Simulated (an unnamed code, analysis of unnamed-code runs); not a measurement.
# Migration in GeP2O7 (P-1): V_O hop (2.5 Å), charge 0, part 3 of 5

How high is the barrier when O changes place in GeP2O7 (P-1)? The case: V_O hop (2.5 Å), charge 0, in a cell of 40 host atoms with 1 O taken out.

unnamed code; plane-wave PAW DFT, PBEsol; nudged elastic band between two relaxed defect structures.

So far. Step 2 (Relaxation of the start point, charge 0): Among the atoms that came to bonding distance: P6–P9 2.44 Å (from 2.86).

### Step 4. Nudged elastic band, charge 0

7 movable images are laid between the ends on straight lines. Each image feels the true force across the path and a spring force along it. The highest image is set to climb to the top of the path.

This step: plane-wave PAW DFT, PBEsol; nudged elastic band between two relaxed defect structures.

Contents of q0.neb/input.yaml:

```yaml
crystal:
  lattice:
    - [2.89999916, 6.53141013, -0.00181959]
    - [-6.46768047, 6.52599555, -0.00755786]
    - [-0.38725119, -0.32745987, 7.77378942]
  atoms:
    - { symbol: Ge, position: [-0.00368386, 0.5039605, 0.49825008] }
    - { symbol: Ge, position: [0.49657448, -0.00045589, 0.49913258] }
    - { symbol: Ge, position: [0.00565025, -0.0005476, 0.00144108] }
    - { symbol: Ge, position: [0.49992944, 0.49840079, -0.00189195] }
    - { symbol: P, position: [0.06731113, 0.18767114, 0.31299816] }
    - { symbol: P, position: [0.54378826, 0.68500105, 0.30537014] }
    - { symbol: P, position: [0.42971953, 0.31383471, 0.68946951] }
    - { symbol: P, position: [0.92859627, 0.81742583, 0.68613336] }
    - { symbol: P, position: [0.20349905, 0.6877485, 0.24583411] }
    - { symbol: P, position: [0.67364789, 0.18693177, 0.23771079] }
    - { symbol: P, position: [0.3273676, 0.80983751, 0.76063714] }
    - { symbol: P, position: [0.8273111, 0.3113232, 0.76167533] }
    - { symbol: O, position: [0.09860321, 0.8616876, 0.19520862] }
    - { symbol: O, position: [0.57959325, 0.3607169, 0.1914948] }
    - { symbol: O, position: [0.41712649, 0.63569091, 0.80512318] }
    - { symbol: O, position: [0.92598175, 0.13797185, 0.80890734] }
    - { symbol: O, position: [0.21937196, 0.08217657, 0.44846364] }
    - { symbol: O, position: [0.70779615, 0.57961293, 0.43511616] }
    - { symbol: O, position: [0.27489766, 0.42366281, 0.55940153] }
    - { symbol: O, position: [0.77417558, 0.92593472, 0.55342213] }
    - { symbol: O, position: [0.86485997, 0.16644174, 0.36654431] }
    - { symbol: O, position: [0.13472563, 0.8329629, 0.63098933] }
    - { symbol: O, position: [0.63385753, 0.332189, 0.63556007] }
    - { symbol: O, position: [0.45840055, 0.14147434, 0.67762001] }
    - { symbol: O, position: [0.9480739, 0.64627432, 0.67573956] }
    - { symbol: O, position: [0.03685183, 0.36138191, 0.32128451] }
    - { symbol: O, position: [0.51882339, 0.85769293, 0.32213803] }
    - { symbol: O, position: [0.47552599, 0.85353356, 0.66003649] }
    - { symbol: O, position: [0.96977742, 0.35949721, 0.65850167] }
    - { symbol: O, position: [0.05824737, 0.64626511, 0.35789264] }
    - { symbol: O, position: [0.52540514, 0.14056959, 0.33541735] }
    - { symbol: O, position: [0.40530198, 0.35829983, 0.87841216] }
    - { symbol: O, position: [0.90814034, 0.86190036, 0.8753703] }
    - { symbol: O, position: [0.09666994, 0.14104763, 0.12513438] }
    - { symbol: O, position: [0.59040874, 0.64091152, 0.1171838] }
    - { symbol: O, position: [0.26002407, 0.91368426, 0.91492561] }
    - { symbol: O, position: [0.75718066, 0.41319048, 0.91719486] }
    - { symbol: O, position: [0.24779991, 0.58314049, 0.0875039] }
    - { symbol: O, position: [0.74846663, 0.08292775, 0.08423698] }
basis:
  ecutwfc: 420
  xc_grid: 2
hamiltonian:
  xc: pbesol
kpoints:
  mp_grid: { grid: [1, 1, 1] }
scf:
  occupations: { method: fixed }
  max_iter: 100
output:
  forces: true
neb:
  images: 7
  f_tol: 0.05
  climbing: true
  initial_path: linear
  max_iterations: 45
  order_check: false
  final_atoms:
    - { symbol: Ge, position: [0.00970682, 0.50193177, 0.48825285] }
    - { symbol: Ge, position: [0.49695238, 0.00061428, 0.49841268] }
[... 3 atom lines left out ...]
    - { symbol: P, position: [0.55690329, 0.68890836, 0.3044688] }
[... 1 atom line left out ...]
    - { symbol: P, position: [0.93136894, 0.82120622, 0.67830601] }
    - { symbol: P, position: [0.15972528, 0.66855402, 0.25020723] }
[... 3 atom lines left out ...]
    - { symbol: O, position: [0.05368536, 0.84350442, 0.19364853] }
    - { symbol: O, position: [0.58416772, 0.36264796, 0.18937551] }
[... 4 atom lines left out ...]
    - { symbol: O, position: [0.28440515, 0.4192444, 0.54845299] }
[... 2 atom lines left out ...]
    - { symbol: O, position: [0.13235356, 0.84665421, 0.63002933] }
[... 2 atom lines left out ...]
    - { symbol: O, position: [0.97076061, 0.64696502, 0.66329721] }
    - { symbol: O, position: [0.04473878, 0.35488039, 0.31257123] }
[... 3 atom lines left out ...]
    - { symbol: O, position: [0.36778146, 0.65530266, 0.37029529] }
[... 7 atom lines left out ...]
    - { symbol: O, position: [0.23750818, 0.57175374, 0.08855283] }
    - { symbol: O, position: [0.74173162, 0.08619059, 0.08165342] }
```

The run is started by

```sh
> dft run input.yaml --threads 4 --pin off --max-ram 7536MiB --backend cpu --events-out ev --progress --plain --runs-dir out
```

Numbers of over 12 decimals in the logs are rounded to 6 here.

The log of the run:

```text
[...]
Warning: neb: disabling space-group detection — the band's intermediate images generally break the endpoint symmetry, so no spatial operation reduces the k-mesh or symmetrises the density, except that a semilocal band can use its path's symmetry ahead of [...]
[...]
parallel-image band execution: 4 concurrent image workers
NEB image 0
Crystal: 39 atoms, lattice volume = 475.514 Å³
Basis set: ecut = 420 eV, 9261 PW (Γ), exchange–correlation on 96×128×108 points (8 copies of the dense FFT grid, shifted against one another)
Bands: 168, of which v1, the nominal top of the filled ones, is band 129 counted from 1 (128 counted from 0)
Symmetry: 1 space group operations
k-points: 1
[...]
SCF iter   1: F=—  HF=-38087.089156 eV  |F-HF|=—  |Δ(HF+E_count)|=         —  Δρ=1.24e-2  dr2=5.65e-1  ethr=1.77e-3  ⟨swp⟩=5.0  Hψ=612  notcnv=0  defer=37
[...]
SCF iter  10: F=-38086.930723 eV  HF=-38086.930723 eV  |F-HF|=1.38e-8  |Δ(HF+E_count)|=   1.11e-7  Δρ=1.47e-6  dr2=1.16e-8  ethr=3.88e-11  ⟨swp⟩=5.0  Hψ=502  notcnv=0
SCF 1 converged in 10 iterations: F = -38086.930723 eV  dr2 = 1.16e-8
[...]
NSCF: frozen V_eff on 1 k-points
NEB image 8
SCF iter   1: F=—  HF=-38087.267572 eV  |F-HF|=—  |Δ(HF+E_count)|=         —  Δρ=1.26e-2  dr2=5.82e-1  ethr=1.77e-3  ⟨swp⟩=6.0  Hψ=612  notcnv=0  defer=36
[...]
SCF iter  10: F=-38087.100545 eV  HF=-38087.100545 eV  |F-HF|=1.38e-8  |Δ(HF+E_count)|=   2.93e-8  Δρ=1.32e-6  dr2=9.00e-9  ethr=3.88e-11  ⟨swp⟩=5.0  Hψ=504  notcnv=0
SCF 2 converged in 10 iterations: F = -38087.100545 eV  dr2 = 9.00e-9
[...]
NEB end point (image 0): max|allowed force component| = 1.339e-2 eV/Å (the criterion of neb.relax_end_points is 1.000e-2)
NEB end point (image 8): max|allowed force component| = 1.156e-2 eV/Å (the criterion of neb.relax_end_points is 1.000e-2)
NEB image 1
SCF iter   1: F=—  HF=-38085.037587 eV  |F-HF|=—  |Δ(HF+E_count)|=         —  Δρ=1.25e-2  dr2=6.03e-1  ethr=1.77e-3  ⟨swp⟩=6.0  Hψ=611  notcnv=0  defer=37
[...]
SCF iter  10: F=-38084.867438 eV  HF=-38084.867438 eV  |F-HF|=2.14e-8  |Δ(HF+E_count)|=   9.66e-8  Δρ=1.58e-6  dr2=1.30e-8  ethr=3.88e-11  ⟨swp⟩=5.0  Hψ=527  notcnv=0
SCF 3 converged in 10 iterations: F = -38084.867438 eV  dr2 = 1.30e-8
NEB image 2
SCF iter   1: F=—  HF=-38075.352605 eV  |F-HF|=—  |Δ(HF+E_count)|=         —  Δρ=1.34e-2  dr2=6.99e-1  ethr=1.77e-3  ⟨swp⟩=6.0  Hψ=612  notcnv=0  defer=37
[...]
SCF iter  10: F=-38075.173009 eV  HF=-38075.173009 eV  |F-HF|=2.49e-8  |Δ(HF+E_count)|=   1.24e-7  Δρ=1.87e-6  dr2=1.78e-8  ethr=3.88e-11  ⟨swp⟩=5.0  Hψ=537  notcnv=0
SCF 4 converged in 10 iterations: F = -38075.173009 eV  dr2 = 1.78e-8
NEB image 3
SCF iter   1: F=—  HF=-38059.665300 eV  |F-HF|=—  |Δ(HF+E_count)|=         —  Δρ=3.33e-2  dr2=3.64e0  ethr=1.77e-3  ⟨swp⟩=6.0  Hψ=618  notcnv=0  defer=37
[...]
SCF iter  11: F=-38058.658491 eV  HF=-38058.658491 eV  |F-HF|=1.88e-9  |Δ(HF+E_count)|=   1.29e-7  Δρ=2.96e-6  dr2=3.63e-8  ethr=3.88e-11  ⟨swp⟩=5.0  Hψ=534  notcnv=0
SCF 5 converged in 11 iterations: F = -38058.658491 eV  dr2 = 3.63e-8
NEB image 4
SCF iter   1: F=—  HF=-38057.542854 eV  |F-HF|=—  |Δ(HF+E_count)|=         —  Δρ=5.64e-2  dr2=1.62e1  ethr=1.77e-3  ⟨swp⟩=7.0  Hψ=607  notcnv=0  defer=37
[...]
SCF iter  12: F=-38052.497607 eV  HF=-38052.497607 eV  |F-HF|=1.09e-8  |Δ(HF+E_count)|=   2.50e-7  Δρ=3.40e-6  dr2=4.82e-8  ethr=3.88e-11  ⟨swp⟩=6.0  Hψ=535  notcnv=0
SCF 6 converged in 12 iterations: F = -38052.497607 eV  dr2 = 4.82e-8
NEB image 5
SCF iter   1: F=—  HF=-38065.605214 eV  |F-HF|=—  |Δ(HF+E_count)|=         —  Δρ=2.03e-2  dr2=1.90e0  ethr=1.77e-3  ⟨swp⟩=6.0  Hψ=614  notcnv=0  defer=37
[...]
SCF iter  11: F=-38065.110597 eV  HF=-38065.110597 eV  |F-HF|=1.62e-8  |Δ(HF+E_count)|=   1.64e-7  Δρ=3.24e-6  dr2=4.75e-8  ethr=3.88e-11  ⟨swp⟩=5.0  Hψ=539  notcnv=0
SCF 7 converged in 11 iterations: F = -38065.110597 eV  dr2 = 4.75e-8
NEB image 6
SCF iter   1: F=—  HF=-38079.541298 eV  |F-HF|=—  |Δ(HF+E_count)|=         —  Δρ=1.36e-2  dr2=7.94e-1  ethr=1.77e-3  ⟨swp⟩=6.0  Hψ=596  notcnv=0  defer=37
[...]
SCF iter  10: F=-38079.317850 eV  HF=-38079.317850 eV  |F-HF|=3.29e-8  |Δ(HF+E_count)|=   1.33e-7  Δρ=2.25e-6  dr2=2.92e-8  ethr=3.88e-11  ⟨swp⟩=6.0  Hψ=538  notcnv=0
SCF 8 converged in 10 iterations: F = -38079.317850 eV  dr2 = 2.92e-8
NEB image 7
SCF iter   1: F=—  HF=-38085.844761 eV  |F-HF|=—  |Δ(HF+E_count)|=         —  Δρ=1.28e-2  dr2=6.28e-1  ethr=1.77e-3  ⟨swp⟩=6.0  Hψ=597  notcnv=0  defer=36
[...]
SCF iter  10: F=-38085.668896 eV  HF=-38085.668896 eV  |F-HF|=1.79e-8  |Δ(HF+E_count)|=   6.30e-8  Δρ=1.64e-6  dr2=1.39e-8  ethr=3.88e-11  ⟨swp⟩=5.0  Hψ=525  notcnv=0
SCF 9 converged in 10 iterations: F = -38085.668896 eV  dr2 = 1.39e-8
NEB iter   1: max|band force component| = 1.876e2 eV/Å  barrier→ = 34.4331 eV  barrier← = 34.6029 eV  Δτ_max = 0.2000 Å  (94 SCF iters)
NEB image 1
[...]
iter 1 solved again at ethr=1.18e-4 eV; its pass at ethr=3.10e-3 eV (dr2=3.04e-1 eV) is discarded
[...]
SCF iter   9: F=-38086.314986 eV  HF=-38086.314986 eV  |F-HF|=4.44e-8  |Δ(HF+E_count)|=   5.65e-8  Δρ=2.74e-6  dr2=3.88e-8  ethr=3.88e-11  ⟨swp⟩=4.0  Hψ=648  notcnv=0
SCF 10 converged in 9 iterations: F = -38086.314986 eV  dr2 = 3.88e-8
NEB image 2
[...]
SCF iter  10: F=-38085.013106 eV  HF=-38085.013106 eV  |F-HF|=1.26e-9  |Δ(HF+E_count)|=   4.28e-7  Δρ=3.90e-6  dr2=6.58e-8  ethr=3.88e-11  ⟨swp⟩=6.0  Hψ=628  notcnv=0
SCF 11 converged in 10 iterations: F = -38085.013106 eV  dr2 = 6.58e-8
NEB image 3
[...]
SCF iter  11: F=-38083.911512 eV  HF=-38083.911512 eV  |F-HF|=2.16e-9  |Δ(HF+E_count)|=   8.02e-8  Δρ=3.87e-6  dr2=6.10e-8  ethr=3.88e-11  ⟨swp⟩=5.0  Hψ=542  notcnv=0
SCF 12 converged in 11 iterations: F = -38083.911512 eV  dr2 = 6.10e-8
NEB image 4
[...]
SCF iter  11: F=-38079.989272 eV  HF=-38079.989272 eV  |F-HF|=4.54e-8  |Δ(HF+E_count)|=   1.71e-7  Δρ=2.89e-6  dr2=3.89e-8  ethr=3.88e-11  ⟨swp⟩=5.0  Hψ=567  notcnv=0
SCF 13 converged in 11 iterations: F = -38079.989272 eV  dr2 = 3.89e-8
NEB image 5
[...]
SCF iter  11: F=-38082.613247 eV  HF=-38082.613247 eV  |F-HF|=2.79e-8  |Δ(HF+E_count)|=   1.01e-7  Δρ=2.85e-6  dr2=4.07e-8  ethr=3.88e-11  ⟨swp⟩=6.0  Hψ=565  notcnv=0
SCF 14 converged in 11 iterations: F = -38082.613247 eV  dr2 = 4.07e-8
NEB image 6
[...]
NEB iter  20: max|band force component| = 1.057e-1 eV/Å  barrier→ = 2.9727 eV  barrier← = 3.1425 eV  CI = image 5  Δτ_max = 0.0221 Å  (7 SCF iters)
NEB iter  21: max|band force component| = 3.865e-2 eV/Å  barrier→ = 2.9719 eV  barrier← = 3.1417 eV  CI = image 5  Δτ_max = 0.0132 Å  (45 SCF iters)
NEB iter  22: max|band force component| = 1.027e-1 eV/Å  barrier→ = 2.9711 eV  barrier← = 3.1410 eV  CI = image 5  Δτ_max = 0.0224 Å  (7 SCF iters)
NEB image 1
[...]
SCF iter   5: F=-38086.877418 eV  HF=-38086.877418 eV  |F-HF|=1.11e-8  |Δ(HF+E_count)|=   6.08e-8  Δρ=3.15e-6  dr2=3.62e-8  ethr=3.88e-11  ⟨swp⟩=6.0  Hψ=571  notcnv=0
SCF 145 converged in 5 iterations: F = -38086.877418 eV  dr2 = 3.62e-8
NEB image 2
[...]
SCF iter   6: F=-38086.659024 eV  HF=-38086.659024 eV  |F-HF|=1.52e-8  |Δ(HF+E_count)|=   8.85e-9  Δρ=2.62e-6  dr2=2.92e-8  ethr=3.88e-11  ⟨swp⟩=5.0  Hψ=544  notcnv=0
SCF 146 converged in 6 iterations: F = -38086.659024 eV  dr2 = 2.92e-8
NEB image 3
[...]
SCF iter   7: F=-38086.040573 eV  HF=-38086.040573 eV  |F-HF|=1.86e-8  |Δ(HF+E_count)|=   9.12e-8  Δρ=2.02e-6  dr2=2.34e-8  ethr=3.88e-11  ⟨swp⟩=5.0  Hψ=534  notcnv=0
SCF 147 converged in 7 iterations: F = -38086.040573 eV  dr2 = 2.34e-8
NEB image 4
[...]
SCF iter   7: F=-38084.766738 eV  HF=-38084.766738 eV  |F-HF|=8.23e-8  |Δ(HF+E_count)|=   1.26e-7  Δρ=3.63e-6  dr2=7.15e-8  ethr=3.88e-11  ⟨swp⟩=5.0  Hψ=687  notcnv=0
SCF 148 converged in 7 iterations: F = -38084.766738 eV  dr2 = 7.15e-8
NEB image 5
[...]
SCF iter   6: F=-38083.960264 eV  HF=-38083.960264 eV  |F-HF|=4.80e-8  |Δ(HF+E_count)|=   4.71e-8  Δρ=4.56e-6  dr2=8.87e-8  ethr=3.88e-11  ⟨swp⟩=4.0  Hψ=661  notcnv=0
SCF 149 converged in 6 iterations: F = -38083.960264 eV  dr2 = 8.87e-8
NEB image 6
[...]
SCF iter   7: F=-38085.094204 eV  HF=-38085.094204 eV  |F-HF|=2.31e-9  |Δ(HF+E_count)|=   9.35e-8  Δρ=2.84e-6  dr2=3.55e-8  ethr=3.88e-11  ⟨swp⟩=6.0  Hψ=546  notcnv=0
SCF 150 converged in 7 iterations: F = -38085.094204 eV  dr2 = 3.55e-8
NEB image 7
[...]
SCF iter   6: F=-38086.894256 eV  HF=-38086.894256 eV  |F-HF|=2.61e-8  |Δ(HF+E_count)|=   5.67e-8  Δρ=3.27e-6  dr2=3.55e-8  ethr=3.88e-11  ⟨swp⟩=4.0  Hψ=612  notcnv=0
SCF 151 converged in 6 iterations: F = -38086.894256 eV  dr2 = 3.55e-8
NEB image 1
[...]
NEB image 2
[...]
NEB image 3
[...]
NEB image 4
[...]
NEB image 6
[...]
NEB image 7
[...]
NEB image 5
[...]
the band table was solved once a step of the walk had ended and its energy, with any forces and stress, was formed, with the checks that follow a solve (865 applications of the Hamiltonian). They found nothing against the state; [...]
NEB iter  23: max|band force component| = 2.871e-2 eV/Å  barrier→ = 2.9705 eV  barrier← = 3.1403 eV  CI = image 5  Δτ_max = 0.0000 Å  (44 SCF iters)
SCF converged after 6 iterations
Free energy (F): -38083.960264 eV
[...]
Internal energy: -38083.960264 eV  (E = F + TS)
E sigma→0 (E₀):  -38083.960264 eV
Fermi energy:    5.171265 eV
[...]
--- Forces (eV/Å), atoms counted from 1 ---
  atom   1  Ge     0.00142483    -0.00328859     0.01055366
  atom   2  Ge     0.00108101    -0.00248292    -0.00324433
  [... 3 atoms left out ...]
  atom   6  P     -0.00433133    -0.01666057     0.01042262
  [... 2 atoms left out ...]
  atom   9  P     -0.00144207    -0.01287037    -0.01765659
  [... 3 atoms left out ...]
  atom  13  O     -0.00235528     0.00931306     0.00472893
  [... 5 atoms left out ...]
  atom  19  O     -0.00058455    -0.00186940    -0.00238431
  [... 2 atoms left out ...]
  atom  22  O     -0.00333064     0.00023812    -0.00137317
  [... 2 atoms left out ...]
  atom  25  O      0.00397837    -0.00218673    -0.00419303
  atom  26  O     -0.00223758     0.00088246     0.00339038
  [... 3 atoms left out ...]
  atom  30  O     -0.00096956    -0.00133720     0.00955184
  [... 7 atoms left out ...]
  atom  38  O      0.00462303    -0.00116938     0.00070923
  [... 1 atom left out ...]
  max |Σ_I F_I| component: 1.34e-4 eV/Å
--- Band table (eV) ---
[...]
this run last wrote the band of iteration 23 to <dir>; this run last wrote the band within `neb.f_tol` of iteration 21 to <dir>
--- NEB band (9 images, 23 band iterations, 1186 SCF iterations) ---
  forward barrier  = 2.970459 eV
  backward barrier = 3.140281 eV
  climbing image's point = of an order that was not read
  energies are F+E_penalty+E_count in eV, relative to image 0
  image     s (Å)  Δ vs image 0  max|band force component| (eV/Å)
      0    0.0000      0.000000                                 —
      1    0.3964      0.053305                          4.667e-3
      2    0.7929      0.271700                          1.586e-2
      3    1.1897      0.890151                          1.842e-2
      4    1.5868      2.163986                          2.559e-2
  *   5    1.9840      2.970459                          2.660e-2
      6    2.5808      1.836519                          2.871e-2
      7    3.1776      0.036468                          2.522e-2
      8    3.7743     -0.169821                                 —
  climbing-image geometry (image 5):
  cell:  # Å, volume = 475.5142 Å³
    - [2.89999916, 6.53141013, -0.00181959]
    - [-6.46768047, 6.52599555, -0.00755786]
    - [-0.38725119, -0.32745987, 7.77378942]
  atoms:
    - { symbol: Ge, position: [0.019265, 0.498046, 0.500575] }
    - { symbol: Ge, position: [0.503083, -0.004583, 0.498589] }
    - { symbol: Ge, position: [-0.002748, 0.005583, -0.006936] }
    - { symbol: Ge, position: [0.494795, 0.500747, -0.000689] }
    - { symbol: P, position: [0.075195, 0.185448, 0.314919] }
    - { symbol: P, position: [0.546025, 0.681871, 0.322990] }
    - { symbol: P, position: [0.446196, 0.301844, 0.695968] }
    - { symbol: P, position: [0.937468, 0.820337, 0.677398] }
    - { symbol: P, position: [0.121053, 0.684073, 0.204636] }
    - { symbol: P, position: [0.668588, 0.196296, 0.236494] }
    - { symbol: P, position: [0.332736, 0.808969, 0.763685] }
    - { symbol: P, position: [0.832856, 0.317826, 0.767434] }
    - { symbol: O, position: [0.037799, 0.860613, 0.180762] }
    - { symbol: O, position: [0.557830, 0.371487, 0.197714] }
    - { symbol: O, position: [0.421157, 0.632419, 0.800701] }
    - { symbol: O, position: [0.944847, 0.144187, 0.809244] }
    - { symbol: O, position: [0.221238, 0.086505, 0.458811] }
    - { symbol: O, position: [0.752648, 0.589422, 0.419735] }
    - { symbol: O, position: [0.288662, 0.396806, 0.561500] }
    - { symbol: O, position: [0.785549, 0.913032, 0.534147] }
    - { symbol: O, position: [0.862503, 0.177706, 0.362588] }
    - { symbol: O, position: [0.139425, 0.845935, 0.632066] }
    - { symbol: O, position: [0.641933, 0.333334, 0.642151] }
    - { symbol: O, position: [0.491778, 0.126951, 0.684504] }
    - { symbol: O, position: [0.982320, 0.644602, 0.674668] }
    - { symbol: O, position: [0.054941, 0.357567, 0.313653] }
    - { symbol: O, position: [0.512255, 0.860376, 0.322904] }
    - { symbol: O, position: [0.484782, 0.853832, 0.669948] }
    - { symbol: O, position: [0.969105, 0.370827, 0.664229] }
    - { symbol: O, position: [0.211931, 0.626919, 0.381634] }
    - { symbol: O, position: [0.531705, 0.138048, 0.334557] }
    - { symbol: O, position: [0.412975, 0.351712, 0.882176] }
    - { symbol: O, position: [0.891939, 0.876701, 0.860526] }
    - { symbol: O, position: [0.111924, 0.122859, 0.133506] }
    - { symbol: O, position: [0.558837, 0.648193, 0.123770] }
    - { symbol: O, position: [0.259447, 0.902764, 0.924580] }
    - { symbol: O, position: [0.759228, 0.413725, 0.926744] }
    - { symbol: O, position: [0.209812, 0.590520, 0.050579] }
    - { symbol: O, position: [0.740820, 0.106233, 0.073519] }
```

Elapsed: 4.3 min, on 4 threads of Arm Neoverse V2, shared host; peak memory 1.6 GiB.

The path, image by image:

| image | path (Å) | energy (eV) | O30: x, y, z (Å) |
| --- | --- | --- | --- |
| 0 | 0.000 | 0.0000 | -4.150, 4.481, 2.777 |
| 1 | 0.396 | 0.0533 | -4.053, 4.546, 2.819 |
| 2 | 0.793 | 0.2717 | -3.906, 4.678, 2.902 |
| 3 | 1.190 | 0.8901 | -3.757, 4.854, 2.978 |
| 4 | 1.587 | 2.1640 | -3.653, 5.079, 2.998 |
| 5 | 1.984 | 2.9705 | -3.588, 5.351, 2.962 |
| 6 | 2.581 | 1.8365 | -3.458, 5.885, 2.898 |
| 7 | 3.178 | 0.0365 | -3.345, 6.366, 2.847 |
| 8 | 3.774 | -0.1698 | -3.315, 6.557, 2.873 |

Numbers from this step:

* free energy: -38083.9603 eV
* barrier forward: 2.970 eV
* barrier backward: 3.140 eV
* end less start: -0.1698 eV
* hop length: 2.240 Å

Track of the atom that was set to move:

| image | x (Å) | y (Å) | z (Å) | nearest neighbour | distance (Å) |
| --- | --- | --- | --- | --- | --- |
| 0 | -4.15 | 4.481 | 2.777 | P | 1.541 |
| 1 | -4.053 | 4.546 | 2.819 | P | 1.531 |
| 2 | -3.906 | 4.678 | 2.902 | P | 1.515 |
| 3 | -3.757 | 4.854 | 2.978 | P | 1.502 |
| 4 | -3.653 | 5.079 | 2.998 | P | 1.483 |
| 5 | -3.588 | 5.351 | 2.962 | P | 1.496 |
| 6 | -3.458 | 5.885 | 2.898 | P | 1.567 |
| 7 | -3.345 | 6.366 | 2.847 | P | 1.632 |
| 8 | -3.315 | 6.557 | 2.873 | P | 1.603 |

The band met its tolerance of 0.05 eV/Å after 23 iterations, with image 5 on top (the start counts as 0). O30, which moves farthest between the ends, has 1 P at 1.54 Å nearest at the start and 1 P at 1.50 Å at the top.

(Part 3 of 5 ends here.)

[Logs are printed without paths, hosts, clocks, repeated set-up lines and the standing remarks that a program may print on its own settings, such as how far it seeks lower states.]

[Hosts, paths, dates, database ids (printed as entryN), source tags and the programs' standing remarks are cut or masked in the printed files.]
